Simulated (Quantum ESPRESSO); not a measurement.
# N K-edge XANES of YN (Fm-3m), part 3 of 3

What does one-electron theory with a core hole give for the N K edge of YN (Fm-3m)?

Quantum ESPRESSO 7.5; X-ray absorption near-edge structure, plane-wave PAW PBE, one-electron final states by a Lanczos continued fraction.

So far. Step 8 (Spectrum with XCH, N atom 2): Main maxima below 24 eV (height): 4.3 eV (2.22), 8.2 eV (2.01), 11.1 eV (1.14), 15.0 eV (0.75), 21.4 eV (1.50) and 23.8 eV (2.50). A K edge sees empty p states; the first features are N p mixed into the empty d states of the Y neighbours, and the broad ones above probably into the cations' higher empty bands. Step 8 (Spectrum with XCH, N atom 2): The total-energy difference is 402.83 eV.

**9. Another broadening**

The final state's lifetime shortens with energy, so measured features broaden above the edge; the saved Lanczos coefficients are redrawn with a width that grows.

xspectra_plot.in

```
&input_xspectra
   calculation='xanes_dipole', edge='K'
   prefix='x', outdir='tmp', xiabs=2, xe0=13.6264
   xonly_plot=.true., x_save_file='xanes.sav'
   xniter=3000, xcheck_conv=20, xerror=0.005
   xcoordcrys=.false., xepsilon(1)=1, xepsilon(2)=0, xepsilon(3)=0
/
&plot
   xnepoint=413, xemin=-10, xemax=45, terminator=.true., cut_occ_states=.true.
   gamma_mode='variable', gamma_energy(1)=4, gamma_energy(2)=25, gamma_value(1)=0.3, gamma_value(2)=2.5
/
&pseudos
   filecore='../N.wfc'
/
&cut_occ
   cut_desmooth=0.1, cut_stepl=0.05, cut_stepu=0.05, cut_ierror=1e-5
/
6 5 6 0 0 0
```

Run with:

```
$ OMP_NUM_THREADS=1 xspectra.x -in xspectra_plot.in > xspectra_plot.out
```

Log:

```text
     [... banner and references ...]
Reading input_file
     -------------------------------------------------------------------------

     calculation: xanes_dipole

     xonly_plot: TRUE
        => only the spectrum plot

     main plot parameters:
        cut_occ_states: TRUE
        gamma_mode:  variable
        -> first, constant up to point ( 4.00, 0.30) [eV]
        -> then, linear up to point (25.00, 2.50) [eV]
        -> finally, constant up to xemax
        xemin [eV]: -10.00
        xemax [eV]:  45.00
        xnepoint:  413
[...]
xemin [eV]: -10.00
        xemax [eV]:  45.00
        xnepoint:  413
        energy-dependent broadening parameter:
         -> first, constant up to point ( 4.00, 0.30) [eV]
         -> then, linear up to point (25.00, 2.50) [eV]
         -> finally, constant up to xemax
        Core level energy [eV]:  -409.9
         (from electron binding energy of neutral atoms in X-ray data booklet)

     Cross-section successfully written in xanes.dat

     -------------------------------------------------------------------------
                                END JOB XSpectra
     -------------------------------------------------------------------------
[key lines of the parts left out:]
Fermi level [eV]:  13.9456
```

Elapsed: 4.5 s, on 1 MPI rank of Intel Xeon 6975P-C (Granite Rapids), shared host; peak memory 0.05 GiB.

With a Lorentzian half width 0.3 eV up to 4 eV, rising linearly to 2.5 eV at 25 eV, the maxima are 4.3 eV (2.25), 8.0 eV (1.68) and 23.1 eV (1.08).

**10. Supercell with XCH, N atom 2**

This attempt departs from the first core-hole run: limit of SCF steps to 4.

scf.in

```
&control
   calculation='scf', prefix='x', pseudo_dir='../pp', outdir='tmp', tprnfor=.true.
/
&system
   ibrav=0, nat=12, ntyp=3, nbnd=60
   ecutwfc=46, ecutrho=360
   occupations='smearing', smearing='mv', degauss=0.015
/
&electrons
   conv_thr=1.2e-07, electron_maxstep=4
   mixing_beta=0.5
/
ATOMIC_SPECIES
Y 1.0 Y.pbe-spn-kjpaw.UPF
N0 1.0 N.pbe-n-kjpaw-1sch.UPF
N 1.0 N.pbe-n-kjpaw.UPF
CELL_PARAMETERS angstrom
  2.43850000 4.87700000 2.43850000
  2.43850000 -4.87700000 2.43850000
  2.43850000 -2.43850000 -4.87700000
ATOMIC_POSITIONS crystal
Y    0.00000000 0.00000000 0.00000000
Y    0.66666667 0.00000000 0.33333333
Y    0.50000000 0.50000000 0.00000000
Y    0.33333333 0.00000000 0.66666667
Y    0.16666667 0.50000000 0.33333333
Y    0.83333333 0.50000000 0.66666667
N0   0.75000000 0.25000000 0.00000000
N    0.41666667 0.25000000 0.33333333
N    0.25000000 0.75000000 0.00000000
N    0.08333333 0.25000000 0.66666667
N    0.91666667 0.75000000 0.33333333
N    0.58333333 0.75000000 0.66666667
K_POINTS automatic
5 5 5 0 0 0
```

Run with:

```
$ OMP_NUM_THREADS=1 mpirun --oversubscribe --bind-to none -np 4 pw.x -nk 4 -in scf.in > scf.out
```

Log:

```text
     [... banner and references ...]
[banner, memory and clock lines left out]
using ibrav=0 with symmetry is DISCOURAGED, use correct ibrav instead

     G-vector sticks info

     bravais-lattice index     =            0
     lattice parameter (alat)  =      11.2875  a.u.
     unit-cell volume          =    1174.2110 (a.u.)^3
     number of atoms/cell      =           12
     number of atomic types    =            3
     number of electrons       =        97.00
     number of Kohn-Sham states=           60
[...]
iteration #  3     ecut=    46.00 Ry     beta= 0.50
     Davidson diagonalization with overlap
     ethr =  3.79E-03,  avg # of iterations =  2.0

     total energy              =   -1873.35774392 Ry
     estimated scf accuracy    <       0.08978286 Ry

     iteration #  4     ecut=    46.00 Ry     beta= 0.50
     Davidson diagonalization with overlap
     ethr =  9.26E-05,  avg # of iterations =  5.6

     total energy              =   -1873.39737376 Ry
     estimated scf accuracy    <       0.03769018 Ry

     End of self-consistent calculation

     convergence NOT achieved after   4 iterations: stopping

     XML data file, charge density
```

Elapsed: 24 s, on 4 MPI ranks; peak memory 0.3 GiB.

The step limit was set too low: the run stopped before it met its threshold, however near it may have come, and gives no result to build on.

**11. What the core hole does**

Both curves are counted from their own zero, so only the shift of weight within the empty states shows.

| E (eV) | no hole | XCH |
| --- | --- | --- |
| -2.0 | 0.03 | 0.06 |
| -1.0 | 0.05 | 0.10 |
| 0.0 | 0.10 | 0.28 |
| 1.0 | 0.23 | 0.67 |
| 2.0 | 0.44 | 1.14 |
| 3.0 | 0.67 | 1.50 |
| 4.0 | 0.93 | 2.14 |
| 5.0 | 1.28 | 1.66 |
| 6.0 | 1.88 | 1.38 |
| 7.0 | 1.57 | 1.38 |
| 8.0 | 1.36 | 2.00 |
| 9.0 | 1.49 | 1.41 |
| 10.0 | 2.23 | 0.85 |
| 11.0 | 1.48 | 1.13 |
| 12.0 | 1.09 | 0.86 |
| 13.0 | 1.61 | 0.61 |
| 14.0 | 0.93 | 0.55 |
| 15.0 | 0.73 | 0.74 |
| 16.0 | 0.71 | 0.26 |
| 17.0 | 0.57 | 0.21 |
| 18.0 | 0.23 | 0.46 |
| 19.0 | 0.24 | 0.65 |
| 20.0 | 0.62 | 0.50 |
| 21.0 | 0.46 | 1.14 |
| 22.0 | 0.48 | 1.25 |
| 23.0 | 1.11 | 1.68 |
| 24.0 | 1.01 | 2.25 |
| 25.0 | 1.56 | 0.75 |
| 26.0 | 2.42 | 0.55 |
| 27.0 | 0.96 | 0.47 |
| 28.0 | 0.68 | 0.43 |
| 29.0 | 0.52 | 0.57 |
| 30.0 | 0.55 | 0.46 |
| 31.0 | 0.60 | 0.44 |
| 32.0 | 0.49 | 0.55 |

With each curve scaled to its own mean, the area from −2 to 6 eV with the hole is 8.2 against 4.5, and the centre of weight from −1 to 20 eV moves by -1.6 eV: the hole pulls the absorber's empty states down.

**12. Summary of results**

```json
{
  "absorber and edge": "N K, atom 2 of the ground-state input (counted from 1)",
  "surroundings": "6 Y at 2.44 Å (octahedral, site symmetry m-3m)",
  "highest intensity below 16 eV": "4.3 eV above the zero, height 2.22",
  "photon energy of the zero, with the added terms": "395.0 eV (raw 402.8 eV; uncertain by a few eV)"
}
```

In words: The N K edge of atom 2, with 6 Y at 2.44 Å (octahedral, site symmetry m-3m), has its highest intensity of the first 16 eV at 4.3 eV above the zero, near 399 eV in photon energy (uncertain by a few eV), 2.2 times the mean level of the first 20 eV (Lorentzian half width 0.4 eV). With each curve scaled to its own mean, the area from −2 to 6 eV with the hole is 8.2 against 4.5, and the centre of weight from −1 to 20 eV moves by -1.6 eV: the hole pulls the absorber's empty states down. The holes are only 6.0 Å apart, so the shape is probably not converged with cell size; no larger cell was run here. Lifetime broadening is put in by hand, and intensities beyond about 20 eV depend on it and on the partial waves. The structure is a published determination, not relaxed.

[Banner, clock and machine lines of the logs are left out without a mark of their own.]

[Logs are printed without paths, hosts, clocks, repeated set-up lines and the standing remarks that a program may print on its own settings, such as how far it seeks lower states.]

[Hosts, paths, dates, database ids (printed as entryN), source tags and the programs' standing remarks are cut or masked in the printed files.]

[Lists of maxima count a maximum above −3 eV only where it reaches 4 % of the highest in the window and stands out from its surroundings by 2 % of it (1.5 % where it reaches 55 %); shoulders and weaker maxima are passed over, and of the rest the first, up to two pre-edge ones and the few strongest are named.]
